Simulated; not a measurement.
**How many bands does the GW gap of KMgH3 (Pm-3m) need?**

Aim: see how the G0W0 gap of KMgH3 (Pm-3m) on PBE moves with empty bands and screening cutoff, and what each rung costs.

Main program and level: unnamed code; G0W0 on PBE, plane waves, PAW.

## (1) Set-up

It takes space group Pm-3m (No. 221, cubic). The conventional cell has a = 4.025 Å, b = 4.025 Å, c = 4.025 Å, α = 90.00°, β = 90.00°, γ = 90.00°. K has 12 H at 2.85 Å nearest. Nearest to Mg lie 6 H at 2.01 Å. Nearest to H lie 2 Mg at 2.01 Å and 8 H at 2.85 Å and 4 K at 2.85 Å. Farther neighbours are not listed.

The cell and positions come from the Crystallography Open Database and are kept as given unless a step says otherwise. The default PAW set here is soft_2. Its files were made with PBE.

## (2) 68 empty bands, screening to 60 eV

Now the one-shot GW correction: screening in the RPA, then the self-energy of the levels asked for.

input.yaml reads:

```yaml
crystal:
  lattice:
    - [4.025, 0.0, 0.0]
    - [0.0, 4.025, 0.0]
    - [0.0, 0.0, 4.025]
  atoms:
    - { symbol: K, position: [0.0, 0.0, 0.0] }
    - { symbol: Mg, position: [0.5, 0.5, 0.5] }
    - { symbol: H, position: [0.0, 0.5, 0.5] }
    - { symbol: H, position: [0.5, 0.0, 0.5] }
    - { symbol: H, position: [0.5, 0.5, 0.0] }
kpoints:
  mp_grid: { grid: [4, 4, 4] }
hamiltonian:
  xc: pbe
scf:
  occupations: { method: fixed }
gw:
  n_empty_bands: 68
  ecut_chi: 60
  qp_bands: [v2, c2]
  qp_kpoints: band_edges
  screening: { model: contour_deformation }
```

Run with:

```sh
> dft run input.yaml --threads 3 --pin off --max-ram 64512MiB --backend cuda --events-out ev --progress --plain --runs-dir out --devices 1 --max-vram 24GiB  # rebuilt from the run's record
```

Numbers of over 12 decimals in the logs are rounded to 6 here.

The program printed:

```text
GPUs: using 1 of 1 available (devices: 1).
Engine: dft, x86_64-unknown-linux-gnu
Pseudopotentials: kind: paw
Pseudopotential: K, paw, valence charge 9, recommended cutoff 420 eV (normal), K.paw
Pseudopotential: Mg, paw, valence charge 10, recommended cutoff 420 eV (normal), Mg.paw
Pseudopotential: H, paw, valence charge 1, recommended cutoff 420 eV (normal), H.paw
Functional definition: PBE
  parameter kappa = 0.804
  parameter beta = 0.066725
  exchange = pbe_x(kappa = kappa, mu = beta*pi^2/3)
  correlation = pbe_c(beta = beta)
device memory: the entry about to start is reckoned to put 0.5 GiB on a device that reports 62.1 GiB free (of which the cap on the GPU budget leaves the run 24.0 GiB)
GPU FFT provider: cuFFT
GPU libraries: cuBLAS 13.8.2, cuFFT 12.4.0, cuSOLVER 12.3.4
Crystal: 5 atoms, lattice volume = 65.208 Å³
Basis set: ecut = 420 eV, 1309 PW (Γ)
Bands: 16, of which v1, the nominal top of the filled ones, is band 11 counted from 1 (10 counted from 0)
Symmetry: 48 space group operations
Space group: Pm-3m (ITA 221), of the structure as read, at distance tolerance 4.0e-5 Å
k-points: 10 of 64
Non-local potential: K, projectors of the file, l = 0: 3, l = 1: 2, l = 2: 2
Non-local potential: Mg, projectors of the file, l = 0: 3, l = 1: 2, l = 2: 1
Non-local potential: H, projectors of the file, l = 0: 2, l = 1: 1
PAW form: soft (Blöchl's): semilocal exchange-correlation on the pseudo side does not see the compensation charge
PAW one-centre angular grid: K, 110 points (default); XC on 64 Gauss nodes
PAW one-centre angular grid: Mg, 110 points (default); XC on 64 Gauss nodes
PAW one-centre angular grid: H, 110 points (default); XC on 64 Gauss nodes
Initial density: superposition of atomic densities (neutral atoms: chi_scale 0, normalization atom), corrected by the library's trained network
Initial wavefunctions: pseudopotential atomic-orbital guess
GPU buffer pool allocated for 19683 grid points (all kernels)
GPU transforms: local potential and band sums: pruned to the plane-wave sphere, on 27×27×27
Functional: x = pbe(κ = 0.804, μ = 0.219515), c = pbe(β = 0.066725)
SCF iter   1: F=—  HF=-3510.504026 eV  |F-HF|=—  |Δ(HF+E_count)|=         —  Δρ=4.27e-4  dr2=5.60e-5  ethr=1.77e-3  ⟨swp⟩=4.0  Hψ=743  notcnv=0  defer=22
preconditioner: auto → Resta (q_TF=auto, 2.276 Å⁻¹)  ε∞=2.3  [insulator: Δε(μ)=2.445 eV  Ē_g=13.716 eV  n_scr=18 (ndim 8)  ℏωp=15.9 eV  f_vac=0.000  ε∞_Penn≈2.3]
SCF iter   2: F=—  HF=-3510.503253 eV  |F-HF|=—  |Δ(HF+E_count)|=   7.74e-4  Δρ=2.18e-4  dr2=1.80e-5  ethr=2.55e-7  ⟨swp⟩=3.0  Hψ=431  notcnv=0  defer=26
SCF iter   3: F=—  HF=-3510.503280 eV  |F-HF|=—  |Δ(HF+E_count)|=   2.72e-5  Δρ=1.18e-4  dr2=5.51e-6  ethr=8.18e-8  ⟨swp⟩=2.1  Hψ=261  notcnv=0  defer=26
SCF iter   4: F=—  HF=-3510.503301 eV  |F-HF|=—  |Δ(HF+E_count)|=   2.15e-5  Δρ=3.07e-5  dr2=3.27e-7  ethr=2.50e-8  ⟨swp⟩=2.0  Hψ=260  notcnv=0  defer=30
iter 5 did not close the SCF: its close was put off for the readings that it lacked (scf_convergence_deferred on its scf_iter line)
SCF iter   5: F=-3510.503301 eV  HF=-3510.503301 eV  |F-HF|=2.93e-10  |Δ(HF+E_count)|=   8.69e-8  Δρ=2.48e-6  dr2=2.44e-9  ethr=1.49e-9  ⟨swp⟩=2.0  Hψ=234  notcnv=0  defer=30
SCF iter   6: F=-3510.503301 eV  HF=-3510.503301 eV  |F-HF|=2.27e-12  |Δ(HF+E_count)|=  9.95e-10  Δρ=3.17e-7  dr2=3.62e-11  ethr=1.11e-11  ⟨swp⟩=5.8  Hψ=876  notcnv=0
SCF 1 converged in 6 iterations: F = -3510.503301 eV  dr2 = 3.62e-11
  greatest PAW one-centre occupation: 1.000 electrons in one spin orbital (limit 2), on the Mg atom at site 1 (counted from 0), in its partial waves of l = 0
device memory: the entry about to start is reckoned to put 0.6 GiB on a device that reports 62.1 GiB free (of which the cap on the GPU budget leaves the run 24.0 GiB)
NSCF: frozen V_eff on 10 k-points, pencils in batches of 32, up to order 64
the band table was solved once the SCF had ended and its energy, with any forces and stress, was formed, with the checks that follow a solve (837 applications of the Hamiltonian). They found nothing against the state; the energy, forces and stress were not computed again (output.eigenvalues in the input reference)
device memory: the entry about to start is reckoned to put 1.5 GiB on a device that reports 62.1 GiB free (of which the cap on the GPU budget leaves the run 24.0 GiB)
NSCF: frozen V_eff on 10 k-points
G₀W₀ screening: q 1/10
[... further progress lines ...]
SCF converged after 6 iterations
Free energy (F): -3510.503301 eV
Harris-Foulkes:  -3510.503301 eV  (|F-HF|=2.27e-12)
Internal energy: -3510.503301 eV  (E = F + TS)
E sigma→0 (E₀):  -3510.503301 eV
Fermi energy:    3.038715 eV
--- Per-component energies (eV) ---
  E_band       = -473.158457
  E_kinetic    = 371.497441
  E_local      = -2263.131340  (includes V_loc(G=0)·N_el)
  E_nonlocal   = 111.940435
  E_hartree    = 801.755708
  E_xc         = -192.023565
  E_vxc        = -238.311303  (∫ρ·V_xc dr)
  E_paw        = -1075.662238  (= ΣΔE_a)
  E_vpaw       = -58.661958  (= ΣTr[D̂ρ^β])
  E_aug_tail   = -0.003363  (compensation charges beyond the density's cutoff)
  E_ewald      = -1264.876380
  E_smearing   = -0.000000  (= −TS)
  E_closure    = -0.000000  (closes the sum)
  Σ components = -3510.503301   (vs F -3510.503301, Δ=0.00e0)
--- Band table (eV; the first three rows and the last of 10) ---
  k-point 0: bands = [... 7 lower, -9.3418, -2.3816, 2.5985, 2.5985, 8.9036, 8.9036, 8.9036, 11.2060, ... 1 higher]
  k-point 1: bands = [... 7 lower, -9.3317, -1.8138, 1.7102, 2.8024, 8.6970, 8.6970, 9.3392, 9.9632, ... 1 higher]
  k-point 2: bands = [... 7 lower, -9.3216, -0.7404, 0.3304, 3.0387, 8.4795, 8.4795, 9.0071, 10.6329, ... 1 higher]
  k-point 9: bands = [... 7 lower, -9.4759, 0.9876, 0.9876, 0.9876, 5.4894, 8.7928, 8.7928, 8.7928, ... 1 higher]
--- G₀W₀: contour deformation, 6 samples at zero and on the imaginary axis and 1 off it, 64 q-points, 68 empty bands' worth ---
  eigenvalues of the whole cell's RPA ε∞ on this k-mesh (on a slab, of 1 + 4πα/V) = 3.2689, 3.2689, 3.2689; static W/v taken at q = 0 is 0.305918
  bands read: the sum over 79 bands ends inside a degenerate multiplet in 2 slots, whose members it reads at an even weight; the widest, k=9: bands 79 to 81 (counted from 1) at 1/3 each
  gw.qp_kpoints: band_edges: 7 of 10 stored k-points solved, in 1 pass; an edge of the gap read off the rows below is read off those points alone
    valence top: of the k-points left out ik 4 came nearest to being solved in a further pass, in band 11 (counted from 1, as in the quasiparticle table): it holds the edge there only if its correction is more favourable than any solved in that band by at least 0.853 eV; those differ by 0.178 eV
    conduction bottom: of the k-points left out ik 7 came nearest to being solved in a further pass, in band 12 (counted from 1, as in the quasiparticle table): it holds the edge there only if its correction is more favourable than any solved in that band by at least 1.776 eV; those differ by 0.347 eV
    ik  band        ε_KS         Σx   Σc(E_QP)       V_xc       Z   E_QP_lin       E_QP  E_QP is
     0    10      2.5985   -14.3703     2.3221   -10.9161  0.7737     1.4467     1.4664  root
     0    11      2.5985   -14.3703     2.3221   -10.9161  0.7737     1.4467     1.4664  root
     0    12      8.9036    -4.7368    -3.7529    -9.3044  0.8025     9.7285     9.7184  root
     0    13      8.9036    -4.7368    -3.7529    -9.3044  0.8025     9.7285     9.7184  root
     1    10      1.7102   -14.6002     2.5415   -10.8506  0.7650     0.4757     0.5020  root
     1    11      2.8024   -14.4818     2.2820   -11.0865  0.7752     1.6709     1.6891  root
     1    12      8.6970    -4.7009    -3.7898    -9.4499  0.8054     9.6697     9.6561  root
     1    13      8.6970    -4.7009    -3.7898    -9.4499  0.8054     9.6697     9.6561  root
     2    10      0.3304   -14.5478     2.9605   -10.2830  0.7448    -1.0152    -0.9739  root
     2    11      3.0387   -14.6877     2.2694   -11.3200  0.7763     1.9235     1.9405  root
     2    12      8.4795    -4.6414    -3.7976    -9.5001  0.8087     9.5567     9.5406  root
     2    13      8.4795    -4.6414    -3.7976    -9.5001  0.8087     9.5567     9.5406  root
     5    10      1.1421   -15.3767     2.8413   -11.2612  0.7569    -0.1649    -0.1322  root
     5    11      1.1421   -15.3767     2.8413   -11.2612  0.7569    -0.1649    -0.1322  root
     5    12      6.7453    -3.9094    -3.5023    -8.1252  0.8242     7.4646     7.4589  root
     5    13      9.2956    -5.9338    -3.7816   -10.7476  0.7852    10.3478    10.3278  root
     6    10      1.7631   -14.7623     2.5727   -10.9765  0.7648     0.5239     0.5500  root
     6    11      1.7631   -14.7623     2.5727   -10.9765  0.7648     0.5239     0.5500  root
     6    12      6.8795    -4.7806    -3.4825    -9.0477  0.8164     7.6712     7.6641  root
     6    13      9.4083    -4.2408    -3.9186    -9.2647  0.8074    10.5332    10.5135  root
     8    10      1.0660   -15.1070     2.8440   -10.9879  0.7553    -0.2427    -0.2091  root
     8    11      1.0660   -15.1070     2.8440   -10.9879  0.7553    -0.2427    -0.2091  root
     8    12      6.8944    -5.7848    -3.4047   -10.0271  0.8066     7.7404     7.7320  root
     8    13      7.5867    -4.1099    -3.5953    -8.4515  0.8187     8.3400     8.3330  root
     9    10      0.9876   -14.8320     2.8462   -10.7100  0.7536    -0.3226    -0.2881  root
     9    11      0.9876   -14.8320     2.8462   -10.7100  0.7536    -0.3226    -0.2881  root
     9    12      5.4894    -5.6909    -3.2350    -9.7107  0.8148     6.2805     6.2743  root
     9    13      8.7928    -4.2929    -3.7022    -8.7331  0.8082     9.5389     9.5308  root
```

Run time: 3.2 s. Hardware: 1 × NVIDIA H100 80GB HBM3 (shared by 3 runs) with 3 threads of AMD EPYC 7R13 (Zen 3), shared host; peak memory 1 GiB.

The column dr2 measures how far the density is from self-consistency, as an energy; F and HF (Harris–Foulkes) agree once it is small.

Numbers from this step:

```yaml
bands_summed: 79
rpa_eps_infinity_on_this_mesh_eigenvalues: 3.269, 3.269, 3.269
plane_waves_in_the_screening_matrix: 81
q_points_in_the_mesh: 64
g0w0_gap_on_the_mesh: 4.334 eV
k_of_the_valence_top: 0, 0, -0.5
k_of_the_conduction_bottom: -0.5, -0.5, -0.5
starting_gap_on_the_mesh: 2.451 eV
z_at_the_valence_top: 0.7763
z_at_the_conduction_bottom: 0.8148
least_direct_g0w0_gap_on_the_computed_points: 6.562 eV
```

The gap on the mesh goes from 2.45 eV to 4.33 eV, a correction of +1.88 eV. Between the two edge states, bare exchange in place of the xc potential would open the gap by 7.39 eV, and correlation takes back 5.50 eV.

## (3) 194 empty bands, screening to 120 eV

Bands and screening cutoff are moved together, since each hides the error of the other.

input.yaml, as its differences from that of step 2:

```diff
@@ -18,4 +18,4 @@
 gw:
-  n_empty_bands: 68
-  ecut_chi: 60
+  n_empty_bands: 194
+  ecut_chi: 120
   qp_bands: [v2, c2]
```

The program printed:

```text
GPUs: using 1 of 1 available (devices: 1).
[...]
GPU FFT provider: cuFFT
GPU libraries: cuBLAS 13.8.2, cuFFT 12.4.0, cuSOLVER 12.3.4
Crystal: 5 atoms, lattice volume = 65.208 Å³
Basis set: ecut = 420 eV, 1309 PW (Γ)
Bands: 16, of which v1, the nominal top of the filled ones, is band 11 counted from 1 (10 counted from 0)
Symmetry: 48 space group operations
[...]
k-points: 10 of 64
[...]
GPU buffer pool allocated for 19683 grid points (all kernels)
[...]
SCF iter   1: F=—  HF=-3510.504026 eV  |F-HF|=—  |Δ(HF+E_count)|=         —  Δρ=4.27e-4  dr2=5.60e-5  ethr=1.77e-3  ⟨swp⟩=4.0  Hψ=743  notcnv=0  defer=22
[...]
SCF iter   6: F=-3510.503301 eV  HF=-3510.503301 eV  |F-HF|=2.27e-12  |Δ(HF+E_count)|=  9.95e-10  Δρ=3.17e-7  dr2=3.62e-11  ethr=1.11e-11  ⟨swp⟩=5.8  Hψ=876  notcnv=0
SCF 1 converged in 6 iterations: F = -3510.503301 eV  dr2 = 3.62e-11
[...]
NSCF: frozen V_eff on 10 k-points, pencils in batches of 32, up to order 64
[...]
NSCF: frozen V_eff on 10 k-points
G₀W₀ screening: q 1/10
[... further progress lines ...]
SCF converged after 6 iterations
Free energy (F): -3510.503301 eV
[...]
Internal energy: -3510.503301 eV  (E = F + TS)
E sigma→0 (E₀):  -3510.503301 eV
Fermi energy:    3.038715 eV
[...]
--- Band table (eV; the first three rows and the last of 10) ---
  k-point 0: bands = [... 7 lower, -9.3418, -2.3816, 2.5985, 2.5985, 8.9036, 8.9036, 8.9036, 11.2060, ... 1 higher]
  k-point 1: bands = [... 7 lower, -9.3317, -1.8138, 1.7102, 2.8024, 8.6970, 8.6970, 9.3392, 9.9632, ... 1 higher]
  k-point 2: bands = [... 7 lower, -9.3216, -0.7404, 0.3304, 3.0387, 8.4795, 8.4795, 9.0071, 10.6329, ... 1 higher]
  k-point 9: bands = [... 7 lower, -9.4759, 0.9876, 0.9876, 0.9876, 5.4894, 8.7928, 8.7928, 8.7928, ... 1 higher]
[...]
0    10      2.5985   -14.3703     2.0504   -10.9161  0.7691     1.1634     1.1947  root
     0    11      2.5985   -14.3703     2.0504   -10.9161  0.7691     1.1634     1.1947  root
     0    12      8.9036    -4.7368    -3.8786    -9.3044  0.8018     9.5996     9.5926  root
     0    13      8.9036    -4.7368    -3.8786    -9.3044  0.8018     9.5996     9.5926  root
     1    10      1.7102   -14.6002     2.3119   -10.8506  0.7612     0.2342     0.2724  root
     1    11      2.8024   -14.4818     1.9971   -11.0865  0.7704     1.3745     1.4041  root
     1    12      8.6970    -4.7009    -3.9233    -9.4499  0.8046     9.5325     9.5227  root
     1    13      8.6970    -4.7009    -3.9233    -9.4499  0.8046     9.5325     9.5227  root
[...]
9    10      0.9876   -14.8320     2.6364   -10.7100  0.7502    -0.5453    -0.4980  root
     9    11      0.9876   -14.8320     2.6364   -10.7100  0.7502    -0.5453    -0.4980  root
     9    12      5.4894    -5.6909    -3.3816    -9.7107  0.8145     6.1317     6.1277  root
     9    13      8.7928    -4.2929    -3.8339    -8.7331  0.8071     9.4044     9.3991  root
```

Wall time 5.2 s (1 × NVIDIA H100 80GB HBM3 (shared by 3 runs) with 3 threads); peak memory 1.1 GiB; 5.7 s of CPU time.

Numbers from this step:

- bands summed: 205
- RPA ε∞ on this mesh (eigenvalues): 3.271, 3.271, 3.271
- plane waves in the screening matrix: 179
- q-points in the mesh: 64
- G0W0 gap on the mesh: 4.489 eV
- k of the valence top: 0, 0, -0.5
- k of the conduction bottom: -0.5, -0.5, -0.5
- starting gap on the mesh: 2.451 eV
- Z at the valence top: 0.7710
- Z at the conduction bottom: 0.8145
- least direct G0W0 gap on the computed points: 6.626 eV

Against the run with 4×4×4 mesh, 68 empty bands, screening to 60 eV, the gap moves by +0.16 eV.

## (4) 418 empty bands, screening to 200 eV

input.yaml, as its differences from that of step 3:

```diff
@@ -18,4 +18,4 @@
 gw:
-  n_empty_bands: 194
-  ecut_chi: 120
+  n_empty_bands: 418
+  ecut_chi: 200.0
   qp_bands: [v2, c2]
```

The program printed:

```text
GPUs: using 1 of 1 available (devices: 1).
[...]
GPU FFT provider: cuFFT
GPU libraries: cuBLAS 13.8.2, cuFFT 12.4.0, cuSOLVER 12.3.4
Crystal: 5 atoms, lattice volume = 65.208 Å³
Basis set: ecut = 420 eV, 1309 PW (Γ)
Bands: 16, of which v1, the nominal top of the filled ones, is band 11 counted from 1 (10 counted from 0)
Symmetry: 48 space group operations
[...]
k-points: 10 of 64
[...]
1    13      8.6970    -4.7009    -3.9604    -9.4499  0.8043     9.4945     9.4856  root
[...]
9    10      0.9876   -14.8320     2.5586   -10.7100  0.7495    -0.6292    -0.5758  root
     9    11      0.9876   -14.8320     2.5586   -10.7100  0.7495    -0.6292    -0.5758  root
     9    12      5.4894    -5.6909    -3.4069    -9.7107  0.8142     6.1061     6.1024  root
     9    13      8.7928    -4.2929    -3.8876    -8.7331  0.8067     9.3498     9.3454  root
[key lines of the parts left out:]
SCF converged after 6 iterations
Free energy (F): -3510.503301 eV
Fermi energy:    3.038715 eV
```

Wall time 7.5 s (1 × NVIDIA H100 80GB HBM3 (shared by 3 runs) with 3 threads); peak memory 1.4 GiB; 12 s of CPU time.

This step gave:

```yaml
bands_summed: 429
rpa_eps_infinity_on_this_mesh_eigenvalues: 3.270, 3.270, 3.270
plane_waves_in_the_screening_matrix: 437
g0w0_gap_on_the_mesh: 4.582 eV
k_of_the_valence_top: 0, 0, -0.5
k_of_the_conduction_bottom: -0.5, -0.5, -0.5
starting_gap_on_the_mesh: 2.451 eV
least_direct_g0w0_gap_on_the_computed_points: 6.678 eV
```

Against the run with 4×4×4 mesh, 194 empty bands, screening to 120 eV, the gap moves by +0.09 eV.

[end of part 1 of 2]

[Paths, hosts, dates, memory and timing lines, banners, echoed tables and standing remarks are left out of the program output.]

[Logs are printed without paths, hosts, clocks, repeated set-up lines and the standing remarks that a program may print on its own settings, such as how far it seeks lower states.]

[Runs of the session that timed out or met a known fault of the program may be left out.]

[Cells called generated may have been cut or substituted from an entry of the Crystallography Open Database or the Materials Project.]

[Hosts, paths, dates, database ids (printed as entryN), source tags and the programs' standing remarks are cut or masked in the printed files.]
